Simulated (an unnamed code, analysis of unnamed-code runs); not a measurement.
# BeH2 (Ibam): V_H (site 1), q = 0, part 2 of 2

One charge state (0) of a vacancy in BeH2 (Ibam), run in a cell of 72 host atoms with 1 H taken out.

unnamed code; plane-wave PAW DFT, PBEsol; relaxation and single points of a defect supercell.

So far: The structure; Geometry, PBEsol.

## Step 3: Single point on the relaxed structure

Level of this step: plane-wave PAW DFT, PBEsol; single point of a neutral defect supercell on the structure relaxed with PBEsol (unnamed code).

This run also reports how far each state near the gap is spread, and the spin density at the nuclei.

q0_M1.point/input.yaml

```yaml
crystal:
  checkpoint: "../q0_M1.relax_smeared.run"
  host: checkpoint
basis:
  ecutwfc: 420
  xc_grid: 2
hamiltonian:
  xc: pbesol
kpoints:
  mp_grid: { grid: [1, 1, 1] }
magnetization:
  spin_polarized: true
  initial_magnetization: 1
  spin_locking: { lock_magnetization: hard }
scf:
  occupations: { method: fermi_dirac, width: 0.01 }
  max_iter: 60
output:
  forces: true
  eigenvalues: true
  charged_corrections:
    epsilon: [3.63, 3.74, 3.59]
    static_epsilon: [4.37, 5.16, 5.26]
    defect_position: [0.751455, 0.40254, 0.338096]
  eigenstates: { localisation: true }
  populations: true
  efg: {}
  band_densities: [{ bands: [v1, v1] }, { bands: [c1, c1] }]
  write_density: true
  write_potential: true
  volumetric_format: npy
checkpoint:
  read: "../q0_M1.relax_smeared.run"
  write: "../q0_M1.point.run"
  compress: false
  write_wavefunctions: false
  write_every: 100000
```

Launch:

```console
$ dft run input.yaml --threads 4 --pin off --max-ram 7536MiB --backend cpu --events-out ev --progress --plain --runs-dir out
```

Numbers of over 12 decimals in the logs are rounded to 6 here.

What it wrote:

```text
[...]
crystal.checkpoint: the structure is that of <dir>, a `relax` run, at its step 5: its result, under pbesol at a charge of 0 e; 71 atoms read, 0 with a starting moment; crystal.structure_sha256 for this input is
[...]
Crystal: 71 atoms, lattice volume = 527.207 Å³
Basis set: ecut = 420 eV, 10305 PW (Γ), exchange–correlation on 160×120×144 points (8 copies of the dense FFT grid, shifted against one another)
Bands: 119, of which v1, the nominal top of the filled ones, is band 48 counted from 1 (47 counted from 0)
Symmetry: 1 space group operations
[...]
k-points: 1
[...]
Stability of the state it starts from, as read at its close in the collinear treatment: not read negative (Ritz values of 1 − χ₀K, real part plus size of imaginary part, from 0.98 to 1.2, by its mixing steps under no symmetry); [...]
Starting moments: Σ|m| = 1 μB on 71 of 71 sites; this step starts from the density that it was given
[...]
SCF iter   1: F=—  HF=-2903.613057 eV  |F-HF|=—  |Δ(HF+E_count)|=         —  Δρ=1.21e-7 (↑1.21e-7 ↓9.76e-8)  dr2=2.67e-10  dr2_m=1.90e-11  M=1.000 μB ∫|m|=1.072 μB  β_m=0.30  ethr=1.00e-12  ⟨swp⟩=5.0  Hψ=510  notcnv=0
[...]
SCF iter   2: F=-2903.613057 eV  HF=-2903.613057 eV  |F-HF|=1.67e-10  |Δ(HF+E_count)|=  1.17e-10  Δρ=8.95e-8 (↑8.95e-8 ↓7.32e-8)  dr2=1.39e-10  dr2_m=1.10e-11  M=1.000 μB ∫|m|=1.072 μB  ethr=1.00e-12  ⟨swp⟩=4.0  Hψ=531  notcnv=0
SCF 1 converged in 2 iterations: F = -2903.613057 eV  dr2 = 1.39e-10
[...]
SCF converged after 2 iterations
[...]
Magnetization: 1.0000 μB (48.0000 up, 47.0000 down)
Absolute magnetization: 1.0726 μB (∫|ρ↑−ρ↓|, with the PAW one-centre terms)
[...]
Per-site moments (μB) at R_I (Å): [(0.00131939, 0.590586), (0.000302822, 0.590904), (0.00018037, 0.589914), [... 68 left out ...]
Free energy (F): -2903.613057 eV
[...]
Internal energy: -2903.613057 eV  (E = F + TS)
E sigma→0 (E₀):  -2903.613057 eV
Fermi energy:    2.019807 (↑ 2.636880, ↓ 0.853315) eV
[...]
--- Forces (eV/Å), atoms counted from 1 ---
  atom   1  Be    -0.00033255    -0.00109056     0.00068398
  atom   2  Be     0.00197908     0.00022656     0.00140916
  [... 1 atom left out ...]
  atom   4  Be     0.00150638     0.00524920    -0.00346572
  [... 7 atoms left out ...]
  atom  12  Be     0.00397488    -0.00331062     0.00215833
  [... 19 atoms left out ...]
  atom  32  H     -0.00163724     0.00100481    -0.00069907
  [... 6 atoms left out ...]
  atom  39  H     -0.00063604     0.00136549    -0.00480217
  [... 6 atoms left out ...]
  atom  46  H      0.00142977     0.00211117    -0.00078843
  [... 1 atom left out ...]
  atom  48  H      0.00109185    -0.00009537    -0.00061428
  [... 3 atoms left out ...]
  atom  52  H      0.00028285     0.00096533    -0.00019342
  [... 7 atoms left out ...]
  atom  60  H     -0.00104843    -0.00009071     0.00229803
  [... 7 atoms left out ...]
  atom  68  H     -0.00231565    -0.00224795     0.00351932
  [... 1 atom left out ...]
  atom  70  H     -0.00101083     0.00013920     0.00123717
  [... 1 atom left out ...]
  max |Σ_I F_I| component: 3.14e-6 eV/Å
--- PAW observables at the nuclei: V_zz in 10²¹ V/m², potentials from the cell's mean, atoms counted from 1 ---
  [... 6 lines on atoms farther from the defect left out ...]
  atom   4  Be V_zz =    +0.313193   η = 0.2621   by run symmetry: allowed
            electrostatic potential = -235.978040 V   contact ρ = 235.841619 e/Å³   contact ρ_s (e/Å³): all electrons +0.360929, valence +0.434458
  [... 14 lines on atoms farther from the defect left out ...]
  atom  12  Be V_zz =    +0.345055   η = 0.2769   by run symmetry: allowed
[...]
atom  32  H  V_zz =    +1.123369   η = 0.5815   by run symmetry: allowed
[...]
atom  39  H  V_zz =    +1.134349   η = 0.6100   by run symmetry: allowed
[...]
atom  46  H  V_zz =    +1.266489   η = 0.4625   by run symmetry: allowed
[...]
atom  48  H  V_zz =    +1.262321   η = 0.4737   by run symmetry: allowed
[...]
atom  52  H  V_zz =    +1.351313   η = 0.4266   by run symmetry: allowed
[...]
atom  60  H  V_zz =    +1.086020   η = 0.6530   by run symmetry: allowed
[...]
atom  68  H  V_zz =    +1.231021   η = 0.5191   by run symmetry: allowed
[...]
atom  70  H  V_zz =    +1.177560   η = 0.5281   by run symmetry: allowed
[...]
--- Band table (eV) ---
[...]
--- Löwdin populations: 71 sites ---
  site symbol       q [e]    m [muB]
     0     Be      0.5831     0.0031
     1     Be      0.5803    -0.0003
  [... 1 atom left out ...]
     3     Be      0.7283     0.1944
  [... 7 atoms left out ...]
    11     Be      0.7085     0.1981
  [... 19 atoms left out ...]
    31      H      1.5747    -0.0038
  [... 6 atoms left out ...]
    38      H      1.5794     0.0153
  [... 6 atoms left out ...]
    45      H      1.5895    -0.0001
  [... 1 atom left out ...]
    47      H      1.5933     0.0080
  [... 3 atoms left out ...]
    51      H      1.5939     0.0050
  [... 7 atoms left out ...]
    59      H      1.5852     0.0504
  [... 7 atoms left out ...]
    67      H      1.5875     0.0123
  [... 1 atom left out ...]
    69      H      1.5840     0.0010
  [... 1 atom left out ...]
  spilling = 0.066914 (of n_electrons = 95.000000)
--- Band densities, each state counted as filled ---
  window                                       electrons  max residual (eV)  cut levels
  bands: [v1, v1]                    1.000000 + 1.000000             1.2e-5           0
  bands: [c1, c1]                    1.000000 + 1.000000             2.1e-6           0
```

Elapsed: 4.8 s, on 4 threads of AMD EPYC 9R45, shared host; peak memory 0.94 GiB; 17 s of CPU time.

From eigenstates.tsv, first k-point; energies on the run's zero. The participation number counts the atoms that a state is spread over, of 71; bands count from 0.

| spin | band | energy (eV) | occupation | participation | largest share on | share |
| --- | --- | --- | --- | --- | --- | --- |
| down | 41 | -1.613 | 1.00 | 25.0 | H48 | 0.10 |
| down | 42 | -1.599 | 1.00 | 38.0 | H66 | 0.06 |
| down | 43 | -1.499 | 1.00 | 22.9 | H34 | 0.08 |
| down | 44 | -1.460 | 1.00 | 31.4 | H67 | 0.05 |
| down | 45 | -1.413 | 1.00 | 33.1 | H53 | 0.05 |
| down | 46 | -1.053 | 1.00 | 59.7 | H70 | 0.03 |
| down | 47 | 2.760 | 0.00 | 8.6 | Be12 | 0.23 |
| down | 48 | 4.029 | 0.00 | 63.6 | H49 | 0.02 |
| down | 49 | 4.452 | 0.00 | 61.8 | H32 | 0.03 |
| down | 50 | 4.786 | 0.00 | 57.0 | H56 | 0.03 |
| down | 51 | 5.014 | 0.00 | 61.7 | H62 | 0.03 |
| up | 42 | -1.616 | 1.00 | 37.1 | H66 | 0.06 |
| up | 43 | -1.507 | 1.00 | 21.8 | H34 | 0.09 |
| up | 44 | -1.472 | 1.00 | 30.3 | H67 | 0.06 |
| up | 45 | -1.430 | 1.00 | 33.3 | H45 | 0.05 |
| up | 46 | -1.072 | 1.00 | 58.4 | H70 | 0.03 |
| up | 47 | 1.280 | 1.00 | 6.4 | Be12 | 0.27 |
| up | 48 | 3.994 | 0.00 | 63.8 | H46 | 0.02 |
| up | 49 | 4.406 | 0.00 | 64.7 | H32 | 0.02 |
| up | 50 | 4.757 | 0.00 | 57.5 | H51 | 0.03 |
| up | 51 | 4.962 | 0.00 | 65.1 | Be12 | 0.03 |
| up | 52 | 5.068 | 0.00 | 56.4 | H55 | 0.03 |

Under PBEsol at the zone centre alone, the highest filled state is spin up, spread over 6 of 71 atoms, and the lowest empty one, 1.48 eV above it, is spin down, spread over 9 of 71 atoms.

Löwdin populations of the atoms near the centre, and their excess over far atoms of the same element, which can also hold differences between inequivalent host sites (the log counts sites from 0):

| atom | distance from the centre (Å) | electrons | excess |
| --- | --- | --- | --- |
| Be12 | 1.45 | 0.708 | 0.135 |
| Be4 | 1.49 | 0.728 | 0.155 |
| H32 | 2.09 | 1.575 | -0.013 |
| H52 | 2.12 | 1.594 | 0.006 |
| H68 | 2.33 | 1.587 | 0.000 |
| H39 | 2.34 | 1.579 | -0.008 |
| H48 | 2.41 | 1.593 | 0.006 |
| H46 | 2.46 | 1.590 | 0.002 |

The largest moments in the atoms' spheres: Be4 0.04, Be12 0.04, H60 0.01, H43 0.00, Be17 0.00, H35 0.00 μB.

Isotropic hyperfine couplings from the contact spin densities (Fermi contact term with core polarisation, no dipolar part), the largest:

| atom | isotope | distance from the centre (Å) | contact spin density (e/Å³) | A (MHz) |
| --- | --- | --- | --- | --- |
| H60 | 1H | 2.60 | 0.0617 | 40.9 |
| Be12 | 9Be | 1.45 | 0.419 | -39.0 |
| Be4 | 9Be | 1.49 | 0.361 | -33.6 |
| H43 | 1H | 4.26 | 0.0231 | 15.3 |
| H32 | 1H | 2.09 | -0.0226 | -14.9 |
| H52 | 1H | 2.12 | -0.0169 | -11.2 |
| H35 | 1H | 3.35 | 0.0164 | 10.9 |
| H70 | 1H | 2.52 | 0.0146 | 9.7 |
| H66 | 1H | 4.24 | 0.0144 | 9.6 |
| H64 | 1H | 4.17 | 0.0134 | 8.9 |

Spin density in the bc plane at fractional x = 0.751, through the centre, with atoms of Be and H within 0.45 Å of it.

Ten even steps from '0' (-0.01 e/Å³) to '9' (0.14 e/Å³), each cell a mean:
```
000000000000000000000000
000001100000000000000000
000001100000000000000000
000000000000000000000000
000000000000000000000000
000000000000000000000000
000000000000000000000000
000000000000000000000000
000000000000000000000000
000000000000000000000000
000110000000000000000000
001110000000000000000000
001121011110000000000000
001121134211000000000000
001111477532100000000000
000002699753110000000000
000002589864210000000000
000001357875210000000000
000001234553210000000000
001000112221100000000000
000000000000000000000000
000000000000000000000000
000000000000000000000000
000000000000000000000000
```
Columns run along b (8.5 Å), rows up along c (9.6 Å). Atoms in or near the plane, at fractional coordinates: Be at (0.22, 0.38), Be at (0.28, 0.11), H at (0.59, 0.16), H at (0.10, 0.16), H at (0.27, 0.97), H at (0.79, 0.97), H at (0.24, 0.52), H at (0.71, 0.53), H at (0.91, 0.35).

Valence density in the bc plane at fractional x = 0.751, through the centre, with atoms of Be and H within 0.45 Å of it. It is the smooth field of the valence electrons, not physical close to the nuclei.

Ten steps, logarithmic in the rise over the least value, from '0' (0.0 e/Å³) to '9' (1.4 e/Å³), each cell a mean:
```
113468975310002468975321
334568985311111357875422
555567764222333235664333
677655544333454322332234
677654444444565421111235
677654344565554320012345
555443345677643210013455
443334445777643222213455
322245555666543345432344
211357776554433467753222
001358986432223579864210
012357886421012468875310
123456775320002456665432
334555555320002345556654
445665455421002334457886
545565555432111223357997
655555555543322111236787
566544445544444310013555
578764444555677532111234
589975555555789853222113
479876566545689864333212
246665456544467765443211
023456555432234556654310
012467765321013467765310
```
Columns run along b (8.5 Å), rows up along c (9.6 Å). Atoms in or near the plane, at fractional coordinates: Be at (0.22, 0.38), Be at (0.28, 0.11), H at (0.59, 0.16), H at (0.10, 0.16), H at (0.27, 0.97), H at (0.79, 0.97), H at (0.24, 0.52), H at (0.71, 0.53), H at (0.91, 0.35).

Electrostatic potential energy in the bc plane at fractional x = 0.751, through the centre, with atoms of Be and H within 0.45 Å of it. With pseudopotentials it is smooth inside the atoms' cores, unlike the true potential.

Ten even steps from '0' (-26 eV) to '9' (6 eV), each cell a mean:
```
999985379999999986379999
999884169999999997269999
998877789999999999899999
878888899999999999999998
767888999989989999999998
777899999877899999999998
888999998866799999999999
999999888877889999999999
999998878888899999999999
999998677899999986799999
999996158999999972289999
999987468999999986678999
999853478999999987667899
999720038999999998667899
998730027999999998877568
888863358999999999997117
777888788999999999999657
777899999888899999999998
876898898877877999999999
940377678877730599999999
972461037888862588999999
998850004899998766789999
999972015899999755689999
999987567999999876789999
```
Columns run along b (8.5 Å; values clipped at the 3rd and 97th percentile), rows up along c (9.6 Å). Atoms in or near the plane, at fractional coordinates: Be at (0.22, 0.38), Be at (0.28, 0.11), H at (0.59, 0.16), H at (0.10, 0.16), H at (0.27, 0.97), H at (0.79, 0.97), H at (0.24, 0.52), H at (0.71, 0.53), H at (0.91, 0.35).

From the caveats of place-levels on the PBEsol run of this state at the zone centre alone, each cut to its opening words:

- charge 0 (1 μB): its only k-point is the zone centre, where a defect's energies can be off by tenths of an eV or more
- charge 0 (1 μB): its displacements don't fall off away from the defect: farther atoms stand 0.02 Å off the host's places

## Step 4: Summary of results

- charge: 0
- total moment: 1.00 μB, locked in the input
- energy gained in the first finished relaxation of this state as set up: 0.37 eV, from the randomly displaced start
- largest displacement from the ideal sites: 0.27 Å
- atoms nearest to the centre: Be 1.45, Be 1.49, H 2.09, H 2.12, H 2.33, H 2.34 Å
- highest filled state at the first k-point: spin up, spread over 6 of 71 atoms
- lowest empty state at the first k-point: 1.48 eV above it, spin down, spread over 9 of 71 atoms
- largest contact hyperfine coupling: 41 MHz (1H, H60)

At charge 0 the cell relaxes by 0.37 eV from its start (a figure that depends in part on that start) in its first finished relaxation; after the last one (PBEsol) atoms stand up to 0.27 Å from the ideal sites; at the first k-point the highest filled state is spread over 6 of 71 atoms and the lowest empty one lies 1.48 eV above it. place-levels (PBEsol) holds charge 0 at 1 μB, and puts (+1/0) at 3.35 eV above the valence top, with a gap of 4.98 eV. The energy fell by 0.373 eV from the randomly displaced start; against the sites as typed, H52 ends farthest off, by 0.27 Å, once the mean shift is taken out. Keep in mind: sampling at the zone centre alone can move energies of charged and open-shell states by tenths of an eV or more in cells of this size; the images are only 8.0 Å apart; PBEsol makes the gap too small and tends to spread out bound carriers.

[Logs are printed without paths, hosts, clocks, repeated set-up lines and the standing remarks that a program may print on its own settings, such as how far it seeks lower states.]

[Hosts, paths, dates, database ids (printed as entryN), source tags and the programs' standing remarks are cut or masked in the printed files.]

[A defect's name tells the site on which it was built; relaxed atoms can leave that site.]

[For some hosts the program warned that the k-mesh of the response run may be too coarse for force constants and the static dielectric constant; such warnings are not shown here.]
